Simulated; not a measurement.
# Si_Ca in CaO (Fm-3m), charge +1

Wanted: the geometry of Si_Ca at charge +1 in CaO (Fm-3m), and the states that it brings. We take a cell of 54 host atoms with 1 Ca taken out and 1 Si put in.

Calculated with an electronic-structure code; plane-wave PAW DFT, r2SCAN; relaxation and single points of a defect supercell at fixed charge in a uniform background.

## 1. The structure

The cell holds 54 atoms: 26 Ca, 27 O and 1 Si. Cell: a = 10.173 Å, b = 10.173 Å, c = 10.173 Å, α = 60.0°, β = 60.0°, γ = 60.0°. It derives from CaO (space group Fm-3m). Nearest the centre at fractional (0.667, 0.667, 0.333): Si51 at 0.00 Å, O28 at 2.40 Å, O44 at 2.40 Å, O32 at 2.40 Å, O34 at 2.40 Å, O46 at 2.40 Å, O50 at 2.40 Å, Ca21 at 3.39 Å. The cell carries charge +1.

Screening for the image-charge correction: ε∞ = 3.85, ε0 = 16.67, computed on the host (DFPT, PBEsol, on the r2SCAN cell), and a cell off the functional's own equilibrium shifts the ionic part.

The cell's shortest repeat is 10.2 Å.

The total moment is held at 1 μB.

## 2. Geometry, r2SCAN

Each atom starts 0.05 Å or so off its site in a random direction: a symmetric start keeps its symmetry, and would miss off-centre moves and Jahn–Teller distortions. Forces are taken at one point at (¼, ¼, ¼). The cell holds 1 electron fewer than the neutral one, with a uniform background that keeps it neutral on the whole. The electron count is odd, so at least one spin is unpaired; this run locks the moment at 1 μB.

qp1_M1.relax/input.yaml

```yaml
crystal:
  lattice:
    - [0.0, 7.19307716, 7.19307716]
    - [7.19307716, 0.0, 7.19307716]
    - [7.19307716, 7.19307716, 0.0]
  atoms:
    - { symbol: Ca, position: [0.0, 0.0, 0.0] }
    - { symbol: O, position: [0.16666667, 0.16666667, 0.16666667] }
    - { symbol: Ca, position: [0.0, 0.0, 0.33333333] }
    - { symbol: O, position: [0.16666667, 0.16666667, 0.5] }
    - { symbol: Ca, position: [0.0, 0.0, 0.66666667] }
    - { symbol: O, position: [0.16666667, 0.16666667, 0.83333333] }
    - { symbol: Ca, position: [0.0, 0.33333333, 0.0] }
    - { symbol: O, position: [0.16666667, 0.5, 0.16666667] }
    - { symbol: Ca, position: [0.0, 0.33333333, 0.33333333] }
    - { symbol: O, position: [0.16666667, 0.5, 0.5] }
    - { symbol: Ca, position: [0.0, 0.33333333, 0.66666667] }
    - { symbol: O, position: [0.16666667, 0.5, 0.83333333] }
    - { symbol: Ca, position: [0.0, 0.66666667, 0.0] }
    - { symbol: O, position: [0.16666667, 0.83333333, 0.16666667] }
    - { symbol: Ca, position: [0.0, 0.66666667, 0.33333333] }
    - { symbol: O, position: [0.16666667, 0.83333333, 0.5] }
    - { symbol: Ca, position: [0.0, 0.66666667, 0.66666667] }
    - { symbol: O, position: [0.16666667, 0.83333333, 0.83333333] }
    - { symbol: Ca, position: [0.33333333, 0.0, 0.0] }
    - { symbol: O, position: [0.5, 0.16666667, 0.16666667] }
    - { symbol: Ca, position: [0.33333333, 0.0, 0.33333333] }
    - { symbol: O, position: [0.5, 0.16666667, 0.5] }
    - { symbol: Ca, position: [0.33333333, 0.0, 0.66666667] }
    - { symbol: O, position: [0.5, 0.16666667, 0.83333333] }
    - { symbol: Ca, position: [0.33333333, 0.33333333, 0.0] }
    - { symbol: O, position: [0.5, 0.5, 0.16666667] }
    - { symbol: Ca, position: [0.33333333, 0.33333333, 0.33333333] }
    - { symbol: O, position: [0.5, 0.5, 0.5] }
    - { symbol: Ca, position: [0.33333333, 0.33333333, 0.66666667] }
    - { symbol: O, position: [0.5, 0.5, 0.83333333] }
    - { symbol: Ca, position: [0.33333333, 0.66666667, 0.0] }
    - { symbol: O, position: [0.5, 0.83333333, 0.16666667] }
    - { symbol: Ca, position: [0.33333333, 0.66666667, 0.33333333] }
    - { symbol: O, position: [0.5, 0.83333333, 0.5] }
    - { symbol: Ca, position: [0.33333333, 0.66666667, 0.66666667] }
    - { symbol: O, position: [0.5, 0.83333333, 0.83333333] }
    - { symbol: Ca, position: [0.66666667, 0.0, 0.0] }
    - { symbol: O, position: [0.83333333, 0.16666667, 0.16666667] }
    - { symbol: Ca, position: [0.66666667, 0.0, 0.33333333] }
    - { symbol: O, position: [0.83333333, 0.16666667, 0.5] }
    - { symbol: Ca, position: [0.66666667, 0.0, 0.66666667] }
    - { symbol: O, position: [0.83333333, 0.16666667, 0.83333333] }
    - { symbol: Ca, position: [0.66666667, 0.33333333, 0.0] }
    - { symbol: O, position: [0.83333333, 0.5, 0.16666667] }
    - { symbol: Ca, position: [0.66666667, 0.33333333, 0.33333333] }
    - { symbol: O, position: [0.83333333, 0.5, 0.5] }
    - { symbol: Ca, position: [0.66666667, 0.33333333, 0.66666667] }
    - { symbol: O, position: [0.83333333, 0.5, 0.83333333] }
    - { symbol: Ca, position: [0.66666667, 0.66666667, 0.0] }
    - { symbol: O, position: [0.83333333, 0.83333333, 0.16666667] }
    - { symbol: Si, position: [0.66666667, 0.66666667, 0.33333333] }
    - { symbol: O, position: [0.83333333, 0.83333333, 0.5] }
    - { symbol: Ca, position: [0.66666667, 0.66666667, 0.66666667] }
    - { symbol: O, position: [0.83333333, 0.83333333, 0.83333333] }
  host:
    repeats: [3, 3, 3]
    atoms:
      - { symbol: Ca, position: [0.0, 0.0, 0.0] }
      - { symbol: O, position: [0.5, 0.5, 0.5] }
total_charge: 1
basis:
  ecutwfc: 500
  xc_grid: 2
hamiltonian:
  xc: r2scan
  pseudopotentials: { kind: paw, paw: { folder: soft_1 } }
kpoints:
  mp_grid: { grid: [1, 1, 1], shift: [0.25, 0.25, 0.25] }
magnetization:
  spin_polarized: true
  initial_magnetization: 1
  spin_locking: { lock_magnetization: hard }
scf:
  occupations: { method: fixed }
  max_iter: 100
output:
  forces: true
  charged_corrections:
    epsilon: 3.85
    static_epsilon: 16.67
    defect_position: [0.666667, 0.666667, 0.333333]
relax:
  f_tol: 0.02
  max_steps: 80
  random_displacement: { amplitude: 0.05, seed: 3765 }
checkpoint:
  write: "../qp1_M1.relax.run"
  compress: false
  write_wavefunctions: true
  write_every: 100000
```

Command:

```sh
$ dft run input.yaml --threads 4 --pin off --max-ram 15073MiB --backend cpu --events-out ev --progress --plain --runs-dir out
```

Numbers of over 12 decimals in the logs are rounded to 6 here.

Output:

```text
[... repeated set-up lines and file paths are left out, and long positions are rounded to six places ...]
Warning: This run holds its total moment fixed (magnetization.spin_locking.lock_magnetization: hard) and mixes its density by anderson or broyden (scf.mixing.algorithm, typed or taken by auto). [...]
Engine: dft, aarch64-unknown-linux-gnu
Pseudopotentials: kind: paw
Pseudopotential: Ca, paw, valence charge 10, recommended cutoff 500 eV (meta_gga), soft_1/Ca.paw
Pseudopotential: O, paw, valence charge 6, recommended cutoff 500 eV (meta_gga), soft_1/O.paw
Pseudopotential: Si, paw, valence charge 4, recommended cutoff 500 eV (meta_gga), soft_1/Si.paw
Functional definition: r2SCAN
  parameter k0 = 0.174
  parameter k1 = 0.065
  parameter a1 = 4.9479
  exchange = r2scan_x(k0 = k0, k1 = k1, a1 = a1)
  correlation = r2scan_c
Crystal: 54 atoms, lattice volume = 744.345 Å³
Basis set: ecut = 500 eV, 18883 PW (Γ), exchange–correlation on 150×150×150 points (8 copies of the dense FFT grid, shifted against one another)
Bands: 267, of which v1, the nominal top of the filled ones, is band 213 counted from 1 (212 counted from 0)
Symmetry: 1 space group operations
k-points: 1
Non-local potential: Ca, projectors of the file, l = 0: 3, l = 1: 2, l = 2: 2
Non-local potential: O, projectors of the file, l = 0: 2, l = 1: 2, l = 2: 1
Non-local potential: Si, projectors of the file, l = 0: 2, l = 1: 2, l = 2: 1
PAW form: soft (Blöchl's): semilocal exchange-correlation on the pseudo side does not see the compensation charge
PAW frozen core: Ca, regenerated for the run's functional (the file was generated under x = pbe(κ = 0.804, μ = 0.219515), c = pbe(β = 0.066725))
PAW frozen core: O, regenerated for the run's functional (the file was generated under x = pbe(κ = 0.804, μ = 0.219515), c = pbe(β = 0.066725))
PAW frozen core: Si, regenerated for the run's functional (the file was generated under x = pbe(κ = 0.804, μ = 0.219515), c = pbe(β = 0.066725))
PAW one-centre angular grid: Ca, 302 points (default); XC on 160 Gauss nodes
PAW one-centre angular grid: O, 302 points (default); XC on 160 Gauss nodes
PAW one-centre angular grid: Si, 302 points (default); XC on 160 Gauss nodes
Initial density: superposition of atomic densities (chi_scale 0.1, normalization cell, long waves kept (reshape's long-wave potential 0.30 eV rms))
Starting moments: Σ|m| = 1 μB on 54 of 54 sites
Initial wavefunctions: pseudopotential atomic-orbital guess
Functional: x = r2scan, c = r2scan; τ floored in thin density (d = 2e-4 eV/Å³)
SCF iter   1: F=—  HF=-63473.043720 eV  |F-HF|=—  |Δ(HF+E_count)|=         —  Δρ=4.60e-2 (↑4.60e-2 ↓4.53e-2)  dr2=9.13e1  dr2_τ=3.81e-1  dr2_m=1.04e-2  M=1.000 μB ∫|m|=1.006 μB  β_m=1.20  ethr=3.10e-3  ⟨swp⟩=11.0  Hψ=2864  notcnv=0  defer=99
preconditioner: auto → Resta (q_TF=auto, 2.485 Å⁻¹)  ε∞=3.1  [insulator: Δε(μ)=0.008 eV  Ē_g=18.111 eV  n_scr=180 (ndim 8)  ℏωp=26.3 eV  f_vac=0.000  ε∞_Penn≈3.1]
spin=Collinear: Resta preconditioning applied to the charge; magnetization (m = ρ↑ − ρ↓) channel mixes plain (no charge-response kernel on spin).
SCF iter   2: F=—  HF=-63461.305986 eV  |F-HF|=—  |Δ(HF+E_count)|=    1.17e1  Δρ=2.13e-2 (↑1.96e-2 ↓2.13e-2)  dr2=1.82e1  dr2_τ=2.41e-1  dr2_m=1.07e-1  M=1.000 μB ∫|m|=1.100 μB  β_m=1.20  ethr=3.10e-3  ⟨swp⟩=4.5  Hψ=1266  notcnv=0  defer=102  κ⁻¹=1.0e0(r=1)
SCF iter   3: F=—  HF=-63459.215550 eV  |F-HF|=—  |Δ(HF+E_count)|=    2.09e0  Δρ=1.28e-2 (↑1.28e-2 ↓1.20e-2)  dr2=6.51e0  dr2_τ=5.93e-2  dr2_m=1.47e-2  M=1.000 μB ∫|m|=1.206 μB  β_m=1.20  ethr=3.10e-3  ⟨swp⟩=2.5  Hψ=747  notcnv=0  defer=101  κ⁻¹=5.2e-2(r=2)
SCF iter   4: F=—  HF=-63459.614984 eV  |F-HF|=—  |Δ(HF+E_count)|=   3.99e-1  Δρ=6.11e-3 (↑5.47e-3 ↓6.11e-3)  dr2=8.73e-1  dr2_τ=1.18e-2  dr2_m=1.20e-2  M=1.000 μB ∫|m|=1.187 μB  β_m=1.20  ethr=1.53e-3  ⟨swp⟩=6.0  Hψ=1309  notcnv=0  defer=102  κ⁻¹=1.2e-2(r=3)
SCF iter   5: F=—  HF=-63459.816452 eV  |F-HF|=—  |Δ(HF+E_count)|=   2.01e-1  Δρ=3.69e-3 (↑3.69e-3 ↓3.64e-3)  dr2=3.29e-1  dr2_τ=5.81e-3  dr2_m=6.75e-4  M=1.000 μB ∫|m|=1.172 μB  β_m=1.20  ethr=2.06e-4  ⟨swp⟩=4.5  Hψ=1049  notcnv=0  defer=103  κ⁻¹=2.7e-3(r=4)
SCF iter   6: F=—  HF=-63459.879504 eV  |F-HF|=—  |Δ(HF+E_count)|=   6.31e-2  Δρ=1.82e-3 (↑1.82e-3 ↓1.69e-3)  dr2=6.45e-2  dr2_τ=1.25e-3  dr2_m=1.02e-3  M=1.000 μB ∫|m|=1.173 μB  β_m=1.20  ethr=7.73e-5  ⟨swp⟩=3.5  Hψ=610  notcnv=0  defer=105  κ⁻¹=7.5e-4(r=5)
SCF iter   7: F=—  HF=-63459.895710 eV  |F-HF|=—  |Δ(HF+E_count)|=   1.62e-2  Δρ=5.68e-4 (↑5.26e-4 ↓5.68e-4)  dr2=5.72e-3  dr2_τ=1.57e-4  dr2_m=7.88e-5  M=1.000 μB ∫|m|=1.184 μB  β_m=1.20  ethr=1.52e-5  ⟨swp⟩=4.0  Hψ=640  notcnv=0  defer=105  κ⁻¹=1.8e-4(r=6)
SCF iter   8: F=—  HF=-63459.899819 eV  |F-HF|=—  |Δ(HF+E_count)|=   4.11e-3  Δρ=2.94e-4 (↑2.88e-4 ↓2.94e-4)  dr2=1.19e-3  dr2_τ=4.26e-5  dr2_m=2.62e-6  M=1.000 μB ∫|m|=1.184 μB  β_m=1.20  ethr=1.35e-6  ⟨swp⟩=2.5  Hψ=704  notcnv=0  defer=105  κ⁻¹=8.6e-6(r=7)
SCF iter   9: F=—  HF=-63459.900803 eV  |F-HF|=—  |Δ(HF+E_count)|=   9.83e-4  Δρ=1.18e-4 (↑1.18e-4 ↓1.15e-4)  dr2=1.51e-4  dr2_τ=7.54e-6  dr2_m=1.26e-6  M=1.000 μB ∫|m|=1.183 μB  β_m=1.20  ethr=2.80e-7  ⟨swp⟩=2.0  Hψ=867  notcnv=0  defer=105  κ⁻¹=2.2e-6(r=8)
SCF iter  10: F=—  HF=-63459.900968 eV  |F-HF|=—  |Δ(HF+E_count)|=   1.66e-4  Δρ=4.90e-5 (↑4.84e-5 ↓4.90e-5)  dr2=3.05e-5  dr2_τ=1.22e-6  dr2_m=8.38e-8  M=1.000 μB ∫|m|=1.182 μB  β_m=1.20  ethr=3.55e-8  ⟨swp⟩=2.0  Hψ=828  notcnv=0  defer=105  κ⁻¹=1.5e-6(r=8)
SCF iter  11: F=—  HF=-63459.900987 eV  |F-HF|=—  |Δ(HF+E_count)|=   1.93e-5  Δρ=1.48e-5 (↑1.47e-5 ↓1.48e-5)  dr2=2.83e-6  dr2_τ=9.75e-8  dr2_m=9.12e-8  M=1.000 μB ∫|m|=1.182 μB  β_m=1.20  ethr=2.35e-9  ⟨swp⟩=3.5  Hψ=1341  notcnv=0  κ⁻¹=7.7e-7(r=8)
SCF iter  12: F=-63459.900990 eV  HF=-63459.900989 eV  |F-HF|=2.70e-7  |Δ(HF+E_count)|=   1.89e-6  Δρ=6.23e-6 (↑6.06e-6 ↓6.23e-6)  dr2=4.85e-7  dr2_τ=1.25e-8  dr2_m=6.25e-9  M=1.000 μB ∫|m|=1.182 μB  ethr=6.67e-10  ⟨swp⟩=3.0  Hψ=972  notcnv=0
SCF 1 converged in 12 iterations: F = -63459.900990 eV  dr2 = 4.85e-7
  greatest PAW one-centre occupation: 0.995 electrons in one spin orbital (limit 2), on the Ca atom at site 46 (counted from 0), in its partial waves of l = 0
relax step   1: F+E_penalty+E_count = -63459.90098960 eV  Δ(F+E_penalty+E_count) = +0.000e0 eV  max|allowed force component| = 1.544e0 eV/Å  Δτ_max = 0.0000 Å  (12 SCF iters, dr2 threshold 1.00e-5 eV, accepted)
[... the SCF cycles and remarks between the steps are left out from here to the last step ...]
[...]
SCF iter   1: F=—  HF=-63463.312740 eV  |F-HF|=—  |Δ(HF+E_count)|=         —  Δρ=1.56e-4 (↑1.27e-4 ↓1.56e-4)  dr2=2.88e-4  dr2_τ=1.81e-3  dr2_m=2.20e-5  M=1.000 μB ∫|m|=1.117 μB  β_m=1.20  ethr=1.92e-6  ⟨swp⟩=5.0  Hψ=1261  notcnv=0  defer=105
SCF iter   2: F=—  HF=-63463.313270 eV  |F-HF|=—  |Δ(HF+E_count)|=   5.29e-4  Δρ=8.67e-5 (↑8.48e-5 ↓8.67e-5)  dr2=1.27e-4  dr2_τ=3.61e-6  dr2_m=3.83e-7  M=1.000 μB ∫|m|=1.118 μB  β_m=1.20  ethr=6.78e-8  ⟨swp⟩=2.5  Hψ=996  notcnv=0  defer=105  κ⁻¹=1.0e0(r=1)
SCF iter   3: F=—  HF=-63463.313274 eV  |F-HF|=—  |Δ(HF+E_count)|=   4.69e-6  Δρ=5.55e-5 (↑5.54e-5 ↓5.55e-5)  dr2=5.21e-5  dr2_τ=1.42e-6  dr2_m=3.29e-8  M=1.000 μB ∫|m|=1.118 μB  β_m=1.20  ethr=3.00e-8  ⟨swp⟩=2.0  Hψ=524  notcnv=0  defer=96  κ⁻¹=1.1e-2(r=2)
SCF iter   4: F=—  HF=-63463.314713 eV  |F-HF|=—  |Δ(HF+E_count)|=   1.44e-3  Δρ=1.53e-5 (↑1.53e-5 ↓1.45e-5)  dr2=4.38e-6  dr2_τ=1.10e-7  dr2_m=3.09e-8  M=1.000 μB ∫|m|=1.118 μB  β_m=1.20  ethr=1.22e-8  ⟨swp⟩=2.0  Hψ=809  notcnv=0  defer=96  κ⁻¹=9.5e-4(r=3)
SCF iter   5: F=—  HF=-63463.314714 eV  |F-HF|=—  |Δ(HF+E_count)|=   1.58e-6  Δρ=6.65e-6 (↑6.65e-6 ↓6.50e-6)  dr2=9.08e-7  dr2_τ=1.94e-8  dr2_m=6.79e-9  M=1.000 μB ∫|m|=1.117 μB  β_m=1.20  ethr=1.03e-9  ⟨swp⟩=2.0  Hψ=811  notcnv=0  defer=96  κ⁻¹=2.3e-4(r=4)
SCF iter   6: F=—  HF=-63463.314715 eV  |F-HF|=—  |Δ(HF+E_count)|=   2.06e-7  Δρ=3.07e-6 (↑2.95e-6 ↓3.07e-6)  dr2=1.53e-7  dr2_τ=4.97e-9  dr2_m=2.62e-9  M=1.000 μB ∫|m|=1.117 μB  β_m=1.20  ethr=2.14e-10  ⟨swp⟩=2.0  Hψ=809  notcnv=0  defer=96  κ⁻¹=7.0e-5(r=5)
SCF iter   7: F=-63463.314715 eV  HF=-63463.314715 eV  |F-HF|=2.44e-8  |Δ(HF+E_count)|=   9.94e-8  Δρ=1.59e-6 (↑1.59e-6 ↓1.57e-6)  dr2=3.37e-8  dr2_τ=1.26e-9  dr2_m=9.91e-11  M=1.000 μB ∫|m|=1.117 μB  ethr=2.35e-11  ⟨swp⟩=3.5  Hψ=1393  notcnv=0
SCF 13 converged in 7 iterations: F = -63463.314715 eV  dr2 = 3.37e-8
relax step  13: F+E_penalty+E_count = -63463.31471476 eV  Δ(F+E_penalty+E_count) = +1.989e-5 eV  max|allowed force component| = 1.715e-2 eV/Å  Δτ_max = 0.0075 Å  (7 SCF iters, accepted)
NSCF: frozen V_eff on 1 k-points
the band table was solved once a step of the walk had ended and its energy, with any forces and stress, was formed, with the checks that follow a solve (2482 applications of the Hamiltonian). They found nothing against the state; [...]
iter 1 solved again at ethr=7.93e-12 eV; its pass at ethr=3.10e-3 eV (dr2=3.37e-8 eV) is discarded
SCF iter   1: F=—  HF=-63463.314715 eV  |F-HF|=—  |Δ(HF+E_count)|=         —  Δρ=1.59e-6 (↑1.59e-6 ↓1.57e-6)  dr2=3.38e-8  dr2_τ=1.26e-9  dr2_m=9.89e-11  M=1.000 μB ∫|m|=1.117 μB  β_m=1.20  ethr=7.93e-12  ⟨swp⟩=1.0  Hψ=1490  notcnv=0
SCF iter   2: F=-63463.314715 eV  HF=-63463.314715 eV  |F-HF|=1.56e-8  |Δ(HF+E_count)|=   1.23e-8  Δρ=1.16e-6 (↑1.15e-6 ↓1.16e-6)  dr2=1.93e-8  dr2_τ=6.50e-10  dr2_m=5.19e-12  M=1.000 μB ∫|m|=1.117 μB  ethr=7.93e-12  ⟨swp⟩=2.0  Hψ=967  notcnv=0
SCF 14 converged in 2 iterations: F = -63463.314715 eV  dr2 = 1.93e-8
NSCF: frozen V_eff on 1 k-points
the band table was solved once a step of the walk had ended and its energy, with any forces and stress, was formed, with the checks that follow a solve (1748 applications of the Hamiltonian). They found nothing against the state; [...]
SCF converged after 2 iterations
Stability not checked: this state was not tested for a lower state beside it, because the mixer in use, unlike msr1, does not test its closes by its own steps (another_mixer; see scf.mixing.algorithm and scf.lower_state_search)
Magnetization: 1.0000 μB (213.0000 up, 212.0000 down)
Absolute magnetization: 1.1209 μB (∫|ρ↑−ρ↓|, with the PAW one-centre terms)
Spin contamination: 0.0047 ħ² per cell (⟨S²⟩ above its minimum at these occupations)
Per-site moments (μB) at R_I (Å): [(0.00220631, 0.924535), (-4.094568148550907e-5, 0.972601), (1.8898203222999118e-6, 0.986027), [... 51 left out ...]
Free energy (F): -63463.314715 eV
Harris-Foulkes:  -63463.314715 eV  (|F-HF|=1.56e-8)
Internal energy: -63463.314715 eV  (E = F + TS)
E sigma→0 (E₀):  -63463.314715 eV
Fermi energy:    9.431540 (↑ 9.431540, ↓ 7.288377) eV
--- Per-component energies (eV) ---
  E_band       = -2982.610813
  E_kinetic    = 11300.293901
  E_local      = -23931.309319  (includes V_loc(G=0)·N_el)
  E_nonlocal   = 3744.431294
  E_hartree    = 8009.290706
  E_xc         = -5321.244492
  E_vxc        = -7555.405096  (∫ρ·V_xc dr)
  E_paw        = -27613.092504  (= ΣΔE_a)
  E_vpaw       = -3023.469572  (= ΣTr[D̂ρ^β])
  E_aug_tail   = 0.007258  (compensation charges beyond the density's cutoff)
  E_vtau       = 464.260361  (kinetic-family band-sum trace: ∫τ·v_τ [+ j·A + Jᵃ·Aᵃ] dr)
  E_ewald      = -29645.015410
  E_core_change = -6.676147  (= ΣΔE_core)
  E_smearing   = -0.000000  (= −TS)
  E_closure    = 0.000000  (closes the sum)
  E_deformation_potential = 19.074041  (in the stress; not in F)
  Σ components = -63463.314715   (vs F -63463.314715, Δ=0.00e0)
--- Forces (eV/Å), atoms counted from 1 ---
  atom   1  Ca     0.00033191     0.00072562    -0.00378479
  atom   2  O      0.00068732     0.00162917     0.00055000
  [... 25 atoms left out ...]
  atom  28  O      0.01451328     0.01463336    -0.00909078
  [... 3 atoms left out ...]
  atom  32  O     -0.00019514    -0.00070634     0.00011363
  atom  33  Ca    -0.00074466    -0.00361574     0.00234409
  atom  34  O      0.00916831     0.01397909    -0.01574217
  atom  35  Ca    -0.01697449     0.00047369     0.01618351
  [... 8 atoms left out ...]
  atom  44  O     -0.00057205     0.00031760    -0.00027220
  atom  45  Ca    -0.00373995    -0.00058124     0.00326326
  atom  46  O      0.01259596     0.00953951    -0.01505947
  [... 3 atoms left out ...]
  atom  50  O     -0.00018118    -0.00031984     0.00045208
  atom  51  Si     0.00698213     0.00742358    -0.00787105
  [... 3 atoms left out ...]
  max |Σ_I F_I| component: 2.29e-2 eV/Å
--- Charged-cell corrections in eV (Makov–Payne, q = +1.000 e, ε = 16.670) ---
  F (periodic)     = -63463.314715  (uncorrected; the corrections below are reported, never added to it)
  E_corr1          = +0.137647  (monopole, q²α_M/2εL)
  F Makov-Payne    = -63463.177067  (F + E_corr1; no measured alignment; for a localised charge, not one spread in a band: unchecked)
  no potential alignment in this run, which stands beside a crystal: run the host's input off dft write-host-input, and read the two finished runs by dft place-levels (neither reads a slab, a wire or a sheet, whose cell leaves a vacuum)
--- Band table (eV) ---
  k-point 0 ↑: bands = ["-31.9399", "-31.9077", "-31.9047", "-31.7173", [... 259 left out ...] "15.6925", "15.7156", "15.7628", "15.7900"]
  k-point 0 ↓: bands = ["-31.9376", "-31.9053", "-31.9024", "-31.7157", [... 259 left out ...] "15.7012", "15.7331", "15.7721", "15.7979"]
--- Relaxed structure (13 steps of the walk, 12 accepted, 0 SCFs on fresh bases) ---
  F+E_penalty+E_count = -63463.31471476 eV   max|allowed force component| = 1.715e-2 eV/Å
  atoms:
    - { symbol: Ca, position: [0.003259, 0.001868, -0.003858] }
    - { symbol: O, position: [0.166943, 0.165560, 0.166636] }
    [... 25 atoms left out ...]
    - { symbol: O, position: [0.528655, 0.527291, 0.483133] }
    [... 3 atoms left out ...]
    - { symbol: O, position: [0.485073, 0.846151, 0.155509] }
    - { symbol: Ca, position: [0.334240, 0.673921, 0.326902] }
    - { symbol: O, position: [0.528618, 0.793820, 0.482807] }
    - { symbol: Ca, position: [0.322434, 0.665233, 0.679926] }
    [... 8 atoms left out ...]
    - { symbol: O, position: [0.847547, 0.483675, 0.155490] }
    - { symbol: Ca, position: [0.675304, 0.332854, 0.326926] }
    - { symbol: O, position: [0.795154, 0.527271, 0.482819] }
    [... 3 atoms left out ...]
    - { symbol: O, position: [0.847473, 0.846104, 0.155471] }
    - { symbol: Si, position: [0.644527, 0.643178, 0.401805] }
    [... 3 atoms left out ...]
```

The job ended after 7.1 min (4 threads of Arm Neoverse V2, shared host; peak memory 3.2 GiB; 28 min of CPU time).

(Part 1 of 2 ends here.)

[Logs are printed without paths, hosts, clocks, repeated set-up lines and the standing remarks that a program may print on its own settings, such as how far it seeks lower states.]

[Hosts, paths, dates, database ids (printed as entryN), source tags and the programs' standing remarks are cut or masked in the printed files.]

[A defect's name tells the site on which it was built; relaxed atoms can leave that site.]

[For some hosts the program warned that the k-mesh of the response run may be too coarse for force constants and the static dielectric constant; such warnings are not shown here.]
